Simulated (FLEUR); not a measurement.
Records of electronic-structure calculations.

```cif
data_rbnicl3
_symmetry_space_group_name_H-M 'P6_3/mmc'
_symmetry_Int_Tables_number 194
_cell_length_a 6.9550
_cell_length_b 6.9550
_cell_length_c 5.9060
_cell_angle_alpha 90.000
_cell_angle_beta 90.000
_cell_angle_gamma 120.000
_cell_volume 247.41
loop_
_atom_site_label
_atom_site_type_symbol
_atom_site_symmetry_multiplicity
_atom_site_Wyckoff_symbol
_atom_site_fract_x
_atom_site_fract_y
_atom_site_fract_z
_atom_site_occupancy
Rb1 Rb 2 d 0.33333 0.66667 0.75000 1
Ni1 Ni 2 a 0.00000 0.00000 0.00000 1
Cl1 Cl 6 h 0.15660 0.84340 0.25000 1
_calc_subject 'Collinear magnetic orders of RbNiCl3 with FLEUR'
_calc_method 'PBE with U = 6 eV on Ni d; all-electron FLAPW, Dirac cores, scalar-relativistic bands'
_calc_program 'FLEUR MaX-R8.1'
_calc_settings_of_one_run 'kmax 4.31 1/bohr, gmax 12.9 1/bohr, muffin tin radii Rb: 2.8, Ni: 2.67, Cl: 1.74 bohr, lmax Rb: [10, 8], Ni: [10, 8], Cl: [6, 4], hist occupations, smearing width 0.05 eV, mixer Anderson, mixing 0.05, max iterations 120, stop 0.0001 me/bohr³, collinear spin, 4×4×4 k-mesh, double counting FLL, mesh matched on, starting moments 0 0 2 -2 0 0 0 0 0 0 μB'
_calc_cost '3 runs, 39 min in all on 4 MPI ranks of Arm Neoverse V1, shared host (the runs of this entry)'
_calc_notes 'This is the lowest of 3 finished starts, no proof of the ground state.'
_calc_lowest_state_found 'antiferromagnetic (initial antiferro +-)'
_calc_largest_site_spin_moment '1.67 μB'
_calc_next_finished_state 'ferromagnetic, 2.95 meV a seeded atom higher'
_calc_spinless_run_over_the_lowest_under_a_u_no_clean_measure_of_the_moments '2303 meV a seeded atom'
```

[Logs and program files are shortened in this print: banners, set-up blocks, solver, clock and traceback lines can be left out without a mark of their own.]

[Logs are printed without paths, hosts, clocks, repeated set-up lines and the standing remarks that a program may print on its own settings, such as how far it seeks lower states.]

[Hosts, paths, dates, database ids (printed as entryN), source tags and the programs' standing remarks are cut or masked in the printed files.]

[Where a cell is said to come from a database of computed structures, the database is the Materials Project.]
